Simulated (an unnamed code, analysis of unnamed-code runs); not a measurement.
## Ag_Ca in CaO (Fm-3m): charge-transition levels and formation energies

Wanted: the transition levels of a substitutional impurity in CaO (Fm-3m), from a cell of 64 host atoms with 1 Ca taken out and 1 Ag put in.

Method: place-levels on LDA runs: charge-transition levels and formation energies with image-charge correction and potential alignment at the atomic sites, in the unnamed code.

**1. Starting point**

The cell holds 64 atoms: 31 Ca, 32 O and 1 Ag. Its edges and angles: a = 9.416 Å, b = 9.416 Å, c = 9.416 Å, α = 90.0°, β = 90.0°, γ = 90.0°. It derives from CaO (space group Fm-3m). Nearest the centre at fractional (0.500, 0.500, 0.500): Ag57 at 0.00 Å, O63 at 2.35 Å, O62 at 2.35 Å, O61 at 2.35 Å, O31 at 2.35 Å, O46 at 2.35 Å, O53 at 2.35 Å, Ca58 at 3.33 Å.

Known beforehand: the electronic dielectric constant, 3.86, and the static one, 15.75, from a response run on this crystal (DFPT, PBEsol) at that run's own cell.

The cell's shortest repeat is 9.4 Å.

**2. The runs of each charge state**

A transition level is the Fermi level at which two charge states cost the same, so each charge needs its own total energy, at its own relaxed structure.

Each atom starts 0.05 Å or so off its site in a random direction: a symmetric start keeps its symmetry, and would miss off-centre moves and Jahn–Teller distortions. Forces are taken at the zone centre alone. The cell holds 1 electron more than the neutral one, with a uniform background that keeps it neutral on the whole.

The sampling was tested on the host first: at the k-points planned (1x1x1 Gamma-centred) its energy lies 0.051 eV an atom from the dense-mesh value, so the final energies take a denser sampling.

One of the inputs; charge, spin and start change from state to state.

qm1.relax_smeared/input.yaml

```yaml
crystal:
  lattice:
    - [9.41582367, 0.0, 0.0]
    - [0.0, 9.41582367, 0.0]
    - [0.0, 0.0, 9.41582367]
  atoms:
    - { symbol: Ca, position: [0.0, 0.0, 0.0] }
    - { symbol: Ca, position: [0.0, 0.25, 0.25] }
[... 9 atom lines left out ...]
    - { symbol: Ca, position: [0.25, 0.25, 0.5] }
[... 6 atom lines left out ...]
    - { symbol: Ca, position: [0.25, 0.5, 0.25] }
[... 7 atom lines left out ...]
    - { symbol: Ca, position: [0.25, 0.5, 0.75] }
    - { symbol: Ca, position: [0.25, 0.75, 0.5] }
[... 2 atom lines left out ...]
    - { symbol: O, position: [0.25, 0.5, 0.5] }
[... 2 atom lines left out ...]
    - { symbol: Ca, position: [0.5, 0.25, 0.25] }
[... 7 atom lines left out ...]
    - { symbol: Ca, position: [0.5, 0.25, 0.75] }
[... 1 atom line left out ...]
    - { symbol: Ca, position: [0.75, 0.25, 0.5] }
[... 1 atom line left out ...]
    - { symbol: O, position: [0.5, 0.25, 0.5] }
[... 3 atom lines left out ...]
    - { symbol: Ca, position: [0.5, 0.75, 0.25] }
    - { symbol: Ca, position: [0.75, 0.5, 0.25] }
[... 1 atom line left out ...]
    - { symbol: O, position: [0.5, 0.5, 0.25] }
[... 3 atom lines left out ...]
    - { symbol: Ag, position: [0.5, 0.5, 0.5] }
    - { symbol: Ca, position: [0.5, 0.75, 0.75] }
    - { symbol: Ca, position: [0.75, 0.5, 0.75] }
    - { symbol: Ca, position: [0.75, 0.75, 0.5] }
    - { symbol: O, position: [0.5, 0.5, 0.75] }
    - { symbol: O, position: [0.5, 0.75, 0.5] }
    - { symbol: O, position: [0.75, 0.5, 0.5] }
    - { symbol: O, position: [0.75, 0.75, 0.75] }
  host:
    repeats: [2, 2, 2]
    atoms:
      - { symbol: Ca, position: [0.0, 0.0, 0.0] }
      - { symbol: Ca, position: [0.0, 0.5, 0.5] }
      # ... 6 more atoms of the perfect host
total_charge: -1
basis:
  ecutwfc: 420
  xc_grid: 2
hamiltonian:
  xc: lda
kpoints:
  mp_grid: { grid: [1, 1, 1] }
scf:
  occupations: { method: fermi_dirac, width: 0.01 }
  max_iter: 60
output:
  forces: true
  charged_corrections:
    epsilon: 3.86
    static_epsilon: 15.75
    defect_position: [0.5, 0.5, 0.5]
relax:
  f_tol: 0.01
  max_steps: 80
  random_displacement: { amplitude: 0.05, seed: 8677 }
checkpoint:
  write: "../qm1.relax_smeared.run"
  compress: false
  write_wavefunctions: true
  write_every: 100000
```

The run is started by

```bash
dft run input.yaml --threads 8 --pin off --max-ram 14131MiB --backend cpu --events-out ev --progress --plain --runs-dir out
```

Defect states can disperse in a cell of this size, so the energy is taken again at a 2×2×2 shifted mesh, on the relaxed structure.

The run of this state that the levels use, under LDA:

qm1.point/input.yaml

```yaml
crystal:
  checkpoint: "../qm1.relax_smeared.run"
  host: checkpoint
total_charge: -1
basis:
  ecutwfc: 420
  xc_grid: 2
hamiltonian:
  xc: lda
kpoints:
  mp_grid: { grid: [2, 2, 2], shift: [0.5, 0.5, 0.5] }
scf:
  occupations: { method: fermi_dirac, width: 0.01 }
  max_iter: 60
output:
  forces: true
  eigenvalues: true
  charged_corrections:
    epsilon: 3.86
    static_epsilon: 15.75
    defect_position: [0.5, 0.5, 0.5]
  eigenstates: { localisation: true }
  populations: true
  band_densities: [{ bands: [v1, v1] }, { bands: [c1, c1] }]
  write_density: true
  write_potential: true
  volumetric_format: npy
  elf: true
checkpoint:
  write: "../qm1.point.run"
  compress: false
  write_wavefunctions: false
  write_every: 100000
```

Relaxations under LDA at the zone centre alone; times on 8 threads of Arm Neoverse N1, shared host:

```csv
charge,moment (μB),occupations,outcome,steps,largest displacement against the far atoms (Å),time
−1,0,fermi-dirac,converged,5,0.12,26 s
0,1,fermi-dirac,converged,18,0.11,3.9 min
```

Single points under LDA at a 2×2×2 shifted mesh; times on 8 threads of Arm Neoverse N1, shared host:

| charge | moment (μB) | occupations | outcome | time |
| --- | --- | --- | --- | --- |
| −1 | 0 | fermi-dirac | converged | 82 s |
| 0 | 1 | fermi-dirac | converged | 35 s |

Distances (Å) from Ag57 to the nearest atoms after relaxation with LDA:

| charge | moment (μB) | 1. | 2. | 3. | 4. | 5. | 6. |
| --- | --- | --- | --- | --- | --- | --- | --- |
| −1 | 0 | O 2.47 | O 2.47 | O 2.47 | O 2.47 | O 2.47 | O 2.47 |
| 0 | 1 | O 2.25 | O 2.25 | O 2.43 | O 2.44 | O 2.44 | O 2.44 |

**3. Levels against the band edges, LDA**

A charged cell interacts with its images and the background, and its potential has another zero than the host's. place-levels removes the first by a point-charge model, screened by the static dielectric constant since the ions have relaxed around the charge, and the second by comparing potentials at atoms far from the defect.

The host is a run of the defect-free crystal in the same cutoffs, grids and k-points, so that basis and sampling errors cancel in part in the differences. The host is run in a cell of 8 atoms on a matching mesh. Its band edges are searched through the zone by a band path, so the gap is smaller than, or equal to, that on the mesh. Chemical potentials are energies per atom of Ca (fcc) and Ag (fcc), run with the same functional and cutoff.

levels.point.yaml

```yaml
host:
  run: host.point.run
states: [qm1.point.run, q0_M1.point.run]
geometry_from:
  qm1.point.run: qm1.relax_smeared.run
  q0_M1.point.run: q0_M1.relax_smeared.run
chemical_potentials:
  Ca:
    energy: -1772.602463
    dataset: <sha256 of the dataset>
  Ag:
    energy: -7458.153763
    dataset: <sha256 of the dataset>
epsilon: 3.86
static_epsilon: 15.75
vertical:
  - { from: qm1.point.run, to: qm1.point_neutral.run }
```

The run is started by

```bash
dft place-levels levels.point.yaml -- --threads 8 --pin off --max-ram 14131MiB
```

Numbers of over 12 decimals in the logs are rounded to 6 here.

The program printed:

```text
(0/-1) 0.866 eV above the valence edge, 2.586 eV under the conduction edge
formation energy of charge 0: +6.654 eV with the Fermi level at the valence edge
formation energy of charge -1: +7.519 eV with the Fermi level at the valence edge
vertical -1 to 0: no energy, since no alignment is typed
  the change from vertical[0].from (qm1.point.run) to vertical[0].to (qm1.point_neutral.run): by its potential at epsilon 3.86 it stands at 0.500 0.500 0.500, with an rms radius of about 2.1 Å (1.2 1.2 1.2 Å across the planes of the cell's vectors); [...]
  edges by lda, gap 3.451 eV; the host is sampled to repeats of 26.63 Å
  the defect's cells are sampled to repeats of 26.63 Å, like sampling
  charge 0: +0.000 eV for its dipole among its images, +0.000 omitted
  charge -1: -80282.5155 eV with its correction of -0.003 eV, at epsilon 15.75, aligned at sites: +0.1407 eV, mean over 37 atomic sites at or beyond 4.71 Å from the defect at [0.5000, 0.5000, 0.5000], with +0.000000 for the charge's moments and without [...]
  of states[1] (q0_M1.point.run): it set out from the moments of a save, which an earlier run chose (saved_moments_taken)
  vertical[0].to (qm1.point_neutral.run): levels filled in part (TS 0.014 eV): its energy is of no whole electron's
```

The job ended after 0.38 s (8 threads of Arm Neoverse N1, shared host).

Levels between the charges placed, in eV above the valence top:

|  | gap (eV) | (0/−1) |
| --- | --- | --- |
| LDA | 3.45 | 0.87 |

Corrections by state:

| charge | moment (μB) | image terms and alignment (eV) | band filling (eV) | ε used | over the lowest of its charge, as the program ranks them, band filling apart (eV) |
| --- | --- | --- | --- | --- | --- |
| 0 | 1.0 | 0.000 | - | - | 0.000 |
| −1 | 0.0 | -0.003 | - | 15.75 | 0.000 |

The charged structures listed were also run neutral, and place-levels reads from each pair, by the potential or the spins, how wide the charge is by which they differ; that can be the carrier of either run.

```
charge  rms radius (Å)  spread where it is widest against the cell (Å)  wide from (Å)  reading
    −1             2.1                                            1.20           1.63   narrow
```

The neutral runs of these pairs need not share the spin of the lowest neutral state, and very wide values only mean spread over the cell.

From the program's caveats on the states, each cut to its opening words:

- charge 0 (1 μB): it set out from the moments of a save, which an earlier run chose

The host's formation energy from the elements is -3.343 eV per atom; it sets how far the chemical potentials can move.

Limit set by the element alone; other compounds of these elements are not counted. Chemical potentials from the elements' reference states: Ca 0.00 eV, O -6.69 eV, Ag 0.00 eV. Formation energy by charge state (Ca-rich; gap 3.45 eV):

```
charge  at valence top (eV)  at conduction bottom (eV)  correction included (eV)
     0                 6.65                       6.65                      0.00
    −1                 7.52                       4.07                      0.00
```

Fermi level (eV), lowest formation energy (eV) and a bar from the least value:
```
     0.00       6.65 ##############################
     0.31       6.65 ##############################
     0.63       6.65 ##############################
     0.94       6.58 #############################
     1.25       6.27 #########################
     1.57       5.95 ######################
     1.88       5.64 ##################
     2.20       5.32 ###############
     2.51       5.01 ###########
     2.82       4.70 #######
     3.14       4.38 ####
     3.45       4.07
```

Limit set by the element alone; other compounds of these elements are not counted. Chemical potentials from the elements' reference states: O 0.00 eV, Ca -6.69 eV, Ag 0.00 eV. Formation energy by charge state (O-rich; gap 3.45 eV):

```
charge  at valence top (eV)  at conduction bottom (eV)  correction included (eV)
     0                -0.03                      -0.03                      0.00
    −1                 0.83                      -2.62                      0.00
```

(Fermi level (eV), lowest formation energy (eV)): (0.00, -0.03), (0.31, -0.03), (0.63, -0.03), (0.94, -0.11), (1.25, -0.42), (1.57, -0.73), (1.88, -1.05), (2.20, -1.36), (2.51, -1.68), (2.82, -1.99), (3.14, -2.30), (3.45, -2.62)

**4. Outcome**

```
gap of the host                                                          : 3.45 eV (LDA)
level (0/minus 1)                                                        : 0.87 eV above the valence top
lowest of the charges placed, just above the valence top (0.02 eV)       : 0
lowest of the charges placed, just below the conduction bottom (0.02 eV) : −1
lowest formation energy at mid-gap of the charges run, Ca-rich           : 5.79 eV
lowest formation energy at mid-gap of the charges run, O-rich            : -0.89 eV
```

In words: Of the charges placed (−1 and 0), the lowest changes at 0.87 eV (0/−1) above the valence top, in a gap of 3.45 eV. Charges above 0 and below −1 were not placed, so these runs say nothing of levels that involve them. States placed: 0 at 1 μB; −1 at 0 μB. Other spin states or structures, where not listed, weren't placed. Ag is taken at its element; compounds, which aren't counted here, bound the chemical potentials and would shift these formation energies. The lowest formation energy (O-rich) is negative across the gap, so the defect would form by itself: these chemical potentials lie beyond what competing compounds allow, or the host is unstable against it. Limits: LDA makes the gap too small and tends to spread out bound carriers; where a gas molecule sets a chemical potential or the host's formation energy, its binding is uncorrected; spin–orbit coupling, which can matter with heavy atoms, is left out; force components of up to 0.19 eV/Å remain in a run at the final settings.

[Logs are printed without paths, hosts, clocks, repeated set-up lines and the standing remarks that a program may print on its own settings, such as how far it seeks lower states.]

[Hosts, paths, dates, database ids (printed as entryN), source tags and the programs' standing remarks are cut or masked in the printed files.]

[Where a table of states has a column of steps, it counts the stored structures, which are thinned; the runs took as many ionic steps or more.]

[A defect's name tells the site on which it was built; relaxed atoms can leave that site.]

[For some hosts the program warned that the k-mesh of the response run may be too coarse for force constants and the static dielectric constant; such warnings are not shown here.]
